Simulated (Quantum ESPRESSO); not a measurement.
# NaNiO2: which magnetic order is lowest

Aim: find out which collinear order of NaNiO2 costs least.

Calculated with Quantum ESPRESSO 7.5; PBEsol with U = 6 eV on Ni d (ortho-atomic projectors); plane waves with GBRV 1.5 PBEsol potentials, no spin-orbit coupling.

**Measured values to reproduce.**

For NaNiO2, monoclinic Jahn-Teller distorted layered structure (30 g polycrystalline, solid-state synthesis in O2), “Ordering and Spin Waves in NaNiO2 : A Stacked Quantum Ferromagnet” (2004, arxiv:cond-mat/0409727) gives, by neutron diffraction: moment (ordered moment per Ni, approximate) about 1 μB [only stated as consistent with modelling of very weak magnetic Bragg peaks; no refined …].

## (1) Set-up

Symmetry: C2/m, No. 12, monoclinic system. Conventional cell: a = 5.330 Å, b = 2.860 Å, c = 5.590 Å, α = 90.00°, β = 110.50°, γ = 90.00°. Nearest to Na lie 6 O at 2.29 to 2.34 Å. Nearest to Ni lie 6 O at 1.95 to 2.17 Å. O has 3 Ni at 1.95 to 2.17 Å and 3 Na at 2.29 to 2.34 Å nearest. Farther neighbours and most contacts between anions are not listed.

The cell comes from the Crystallography Open Database.

## (2) Start 1: ferro +

The signs are those of the starting moments on the seeded atoms, the atoms that are given a moment.

pw.in

```
&CONTROL
  calculation = 'scf'
  prefix = 'pwscf'
  outdir = './tmp'
  pseudo_dir = './pseudo'
  disk_io = 'nowf'
/
&SYSTEM
  ibrav = 0
  nat = 4
  ntyp = 3
  ecutwfc = 40
  ecutrho = 280
  nbnd = 29
  occupations = 'smearing'
  smearing = 'fd'
  degauss = 0.00999582
  nspin = 2
  starting_magnetization(1) = 0
  starting_magnetization(2) = 0.1111
  starting_magnetization(3) = 0
/
&ELECTRONS
  conv_thr = 8d-09
  electron_maxstep = 150
  mixing_beta = 0.3
/
ATOMIC_SPECIES
Na     22.9898 na_pbesol_v1.5.uspp.F.UPF
Ni     58.6934 ni_pbesol_v1.4.uspp.F.UPF
O      15.9990 o_pbesol_v1.2.uspp.F.UPF
CELL_PARAMETERS bohr
   5.0361201221   -2.7023083582    0.0000000000
   5.0361201221    2.7023083582    0.0000000000
  -3.6994398490    0.0000000000    9.8946013358
ATOMIC_POSITIONS crystal
Na      0.5000000000    0.5000000000    0.5000000000
Ni      0.0000000000    0.0000000000    0.0000000000
O       0.2780000000    0.2780000000    0.7950000000
O       0.7220000000    0.7220000000    0.2050000000
K_POINTS automatic
8 8 4 0 0 0
HUBBARD {ortho-atomic}
U Ni-3d 6.0000
```

Command:

```console
$ OMP_NUM_THREADS=1 mpirun -n 4 pw.x -nk 4 -in pw.in > pw.out
```

Log:

```text
Program PWSCF v.7.5 starts

     Message from routine setup:
     using ibrav=0 with symmetry is DISCOURAGED, use correct ibrav instead

     K-points division:     npool     =       4
     Subspace diagonalization in iterative solution of the eigenvalue problem:

     G-vector sticks info
     --------------------
     sticks:   dense  smooth     PW     G-vecs:    dense   smooth      PW
     Sum         613     343    117                21345     9199    1841

     Using Slab Decomposition

     bravais-lattice index     =            0
     lattice parameter (alat)  =       5.7153  a.u.
     unit-cell volume          =     269.3142 (a.u.)^3
     number of atoms/cell      =            4
     number of atomic types    =            3
     number of electrons       =        39.00
     number of Kohn-Sham states=           29
     kinetic-energy cutoff     =      40.0000  Ry
     charge density cutoff     =     280.0000  Ry
     scf convergence threshold =      8.0E-09
     mixing beta               =       0.3000
     number of iterations used =            8  plain     mixing
     Exchange-correlation= SLA  PW   PSX  PSC
                           (   1   4  10   8   0   0   0)
     Hubbard projectors: ortho-atomic
     Hubbard parameters of DFT+U (Dudarev formulation) in eV:
     U(Ni-3d) =  6.0000

     Internal variables: lda_plus_u =T, lda_plus_u_kind = 0

     Internal variables: orbital_resolved =F, hub_pot_fix =F, apply_U = F

     celldm(1)=   5.715328  celldm(2)=   0.000000  celldm(3)=   0.000000
     celldm(4)=   0.000000  celldm(5)=   0.000000  celldm(6)=   0.000000

     crystal axes: (cart. coord. in units of alat)
               a(1) = (   0.881160  -0.472818   0.000000 )
               a(2) = (   0.881160   0.472818   0.000000 )
               a(3) = (  -0.647284   0.000000   1.731239 )

     reciprocal axes: (cart. coord. in units 2 pi/alat)
               b(1) = (  0.567434 -1.057490  0.212155 )
               b(2) = (  0.567434  1.057490  0.212155 )
               b(3) = ( -0.000000  0.000000  0.577621 )

     PseudoPot. # 1 for Na read from file:
     na_pbesol_v1.5.uspp.F.UPF
     Pseudo is Ultrasoft, Zval =  9.0
     Generated by new atomic code, or converted to UPF format
     Using radial grid of  819 points,  5 beta functions with:
                l(1) =   0
                l(2) =   0
                l(3) =   1
                l(4) =   1
                l(5) =   2
     Q(r) pseudized with  8 coefficients,  rinner =    1.250   1.250   1.250
                                                       1.250   1.250

     PseudoPot. # 2 for Ni read from file:
     ni_pbesol_v1.4.uspp.F.UPF
     Pseudo is Ultrasoft + core correction, Zval = 18.0
     Generated by new atomic code, or converted to UPF format
     Using radial grid of  865 points,  6 beta functions with:
                l(1) =   0
                l(2) =   0
                l(3) =   1
                l(4) =   1
                l(5) =   2
                l(6) =   2
     Q(r) pseudized with 10 coefficients,  rinner =    0.980   0.980   0.980
                                                       0.980   0.980

     PseudoPot. # 3 for O  read from file:
     o_pbesol_v1.2.uspp.F.UPF
     Pseudo is Ultrasoft + core correction, Zval =  6.0
     Generated by new atomic code, or converted to UPF format
     Using radial grid of  737 points,  5 beta functions with:
                l(1) =   0
                l(2) =   0
                l(3) =   1
                l(4) =   1
                l(5) =   2
     Q(r) pseudized with  8 coefficients,  rinner =    0.900   0.900   0.900
                                                       0.900   0.900

     atomic species   valence    mass     pseudopotential
     Na                9.00    22.98980     Na( 1.00)
     Ni               18.00    58.69340     Ni( 1.00)
     O                 6.00    15.99900     O ( 1.00)

     Starting magnetic structure
     atomic species   magnetization
     Na              0.000
     Ni              0.111
     O               0.000

      4 Sym. Ops., with inversion, found

   Cartesian axes

     site n.     atom                  positions (alat units)
         1        Na     tau(   1) = (   0.5575183   0.0000000   0.8656197  )
         2        Ni     tau(   2) = (   0.0000000   0.0000000   0.0000000  )
         3        O      tau(   3) = (  -0.0246656   0.0000000   1.3763353  )
         4        O      tau(   4) = (   1.1397022  -0.0000000   0.3549041  )

     number of k points=    78  Fermi-Dirac smearing, width (Ry)=  0.0100
                       cart. coord. in units 2pi/alat
        k(    1) = (   0.0000000   0.0000000   0.0000000), wk =   0.0039062
        k(    2) = (   0.0000000   0.0000000   0.1444052), wk =   0.0078125
        k(    3) = (   0.0000000   0.0000000  -0.2888104), wk =   0.0039062
        k(    4) = (   0.0709292   0.1321863   0.0265193), wk =   0.0156250
        k(    5) = (   0.0709292   0.1321863   0.1709246), wk =   0.0156250
        [... 73 further k-points ...]

     Dense  grid:    21345 G-vectors     FFT dimensions: (  32,  32,  60)

     Smooth grid:     9199 G-vectors     FFT dimensions: (  24,  24,  45)

     Check: negative core charge=   -0.000009
     Generating pointlists ...
     new r_m :   0.3125 (alat units)  1.7858 (a.u.) for type    1
     new r_m :   0.2662 (alat units)  1.5212 (a.u.) for type    2
     new r_m :   0.2662 (alat units)  1.5212 (a.u.) for type    3

     Initial potential from superposition of free atoms

     starting charge      36.9936, renormalised to      39.0000

     STARTING HUBBARD OCCUPATIONS:

     =================== HUBBARD OCCUPATIONS ===================
     ------------------------ ATOM    2 ------------------------
     Tr[ns(  2)] (up, down, total) =   5.00000  3.00000  8.00000
     Atomic magnetic moment for atom   2 =   2.00000
     [... lines left out ...]
     Number of occupied Hubbard levels =    8.0000

     Atomic wfc used for Hubbard projectors are orthogonalized

     Starting wfcs are   26 randomized atomic wfcs +    3 random wfcs

     Self-consistent Calculation

     iteration #  1     ecut=    40.00 Ry     beta= 0.30
     Davidson diagonalization with overlap
     ethr =  1.00E-02,  avg # of iterations =  5.4

     =================== HUBBARD OCCUPATIONS ===================
     ------------------------ ATOM    2 ------------------------
     Tr[ns(  2)] (up, down, total) =   4.61369  1.40754  6.02123
     Atomic magnetic moment for atom   2 =   3.20614
     [... lines left out ...]
     Number of occupied Hubbard levels =    6.0212

     total energy              =    -499.71785411 Ry
     estimated scf accuracy    <      10.94955975 Ry

     total magnetization       =     3.30 Bohr mag/cell
     absolute magnetization    =     3.37 Bohr mag/cell

     iteration #  2     ecut=    40.00 Ry     beta= 0.30
     Davidson diagonalization with overlap
     ethr =  1.00E-02,  avg # of iterations =  2.5

     total energy              =    -501.61486774 Ry
     estimated scf accuracy    <       7.16380749 Ry

     total magnetization       =     0.77 Bohr mag/cell
     absolute magnetization    =     0.78 Bohr mag/cell

     iteration #  3     ecut=    40.00 Ry     beta= 0.30
     Davidson diagonalization with overlap
     ethr =  1.00E-02,  avg # of iterations =  2.0

     total energy              =    -502.37239400 Ry
     estimated scf accuracy    <       0.65541292 Ry

     total magnetization       =     2.91 Bohr mag/cell
     absolute magnetization    =     2.92 Bohr mag/cell

     [... further iterations left out ...]

     iteration # 16     ecut=    40.00 Ry     beta= 0.30
     Davidson diagonalization with overlap
     ethr =  2.53E-09,  avg # of iterations =  1.1

     total energy              =    -502.57576090 Ry
     estimated scf accuracy    <       0.00000017 Ry

     total magnetization       =     1.00 Bohr mag/cell
     absolute magnetization    =     1.51 Bohr mag/cell

     iteration # 17     ecut=    40.00 Ry     beta= 0.30
     Davidson diagonalization with overlap
     ethr =  4.30E-10,  avg # of iterations =  1.4

     total energy              =    -502.57576121 Ry
     estimated scf accuracy    <       0.00000010 Ry

     total magnetization       =     1.00 Bohr mag/cell
     absolute magnetization    =     1.51 Bohr mag/cell

     iteration # 18     ecut=    40.00 Ry     beta= 0.30
     Davidson diagonalization with overlap
     ethr =  2.62E-10,  avg # of iterations =  1.6

     total energy              =    -502.57576141 Ry
     estimated scf accuracy    <       0.00000004 Ry

     total magnetization       =     1.00 Bohr mag/cell
     absolute magnetization    =     1.51 Bohr mag/cell

     iteration # 19     ecut=    40.00 Ry     beta= 0.30
     Davidson diagonalization with overlap
     ethr =  1.04E-10,  avg # of iterations =  1.8

     Magnetic moment per site  (integrated on atomic sphere of radius R)
     atom   1 (R=0.312)  charge=  7.9746  magn=  0.0012
     atom   2 (R=0.266)  charge= 15.2721  magn=  1.1655
     atom   3 (R=0.266)  charge=  5.3044  magn= -0.0955
     atom   4 (R=0.266)  charge=  5.3044  magn= -0.0955

     End of self-consistent calculation

     =================== HUBBARD OCCUPATIONS ===================
     ------------------------ ATOM    2 ------------------------
     Tr[ns(  2)] (up, down, total) =   4.68666  3.48776  8.17442
     Atomic magnetic moment for atom   2 =   1.19890
     [... lines left out ...]
     Number of occupied Hubbard levels =    8.1744

     Number of k-points >= 100: set verbosity='high' to print the bands.

     the Fermi energy is     8.5639 ev

!    total energy              =    -502.57576162 Ry
     estimated scf accuracy    <          6.4E-09 Ry
     smearing contrib. (-TS)   =      -0.00344332 Ry
     internal energy E=F+TS    =    -502.57231830 Ry

     The total energy is F=E-TS. E is the sum of the following terms:
     one-electron contribution =    -345.27798746 Ry
     hartree contribution      =     191.11183107 Ry
     xc contribution           =     -63.67691963 Ry
     ewald contribution        =    -284.86759724 Ry
     Hubbard energy            =       0.13835496 Ry

     total magnetization       =     1.00 Bohr mag/cell
     absolute magnetization    =     1.51 Bohr mag/cell

     convergence has been achieved in  19 iterations

=------------------------------------------------------------------------------=
   JOB DONE.
=------------------------------------------------------------------------------=
```

Elapsed: 30 s, on 4 MPI ranks of Intel Xeon Platinum 8488C (Sapphire Rapids), shared host; peak memory 0.44 GiB; 2 min of CPU time.

Spin moment in the atom's sphere by atom:

| atom | spin moment in the atom's sphere (μB) |
| --- | --- |
| Na1 | 0.00 |
| Ni2 | 1.17 |
| O3 | -0.10 |
| O4 | -0.10 |

Numbers from this step:

```yaml
smearing_term_ts: 0.04685 eV
magnetization: 1.001 μB
absolute_magnetization: 1.51 μB
final_state: ferromagnetic
```

[end of part 1 of 3]

[Logs and program files are shortened in this print: banners, set-up blocks, solver, clock and traceback lines can be left out without a mark of their own.]

[Logs are printed without paths, hosts, clocks, repeated set-up lines and the standing remarks that a program may print on its own settings, such as how far it seeks lower states.]

[Hosts, paths, dates, database ids (printed as entryN), source tags and the programs' standing remarks are cut or masked in the printed files.]

[Where a cell is said to come from a database of computed structures, the database is the Materials Project.]
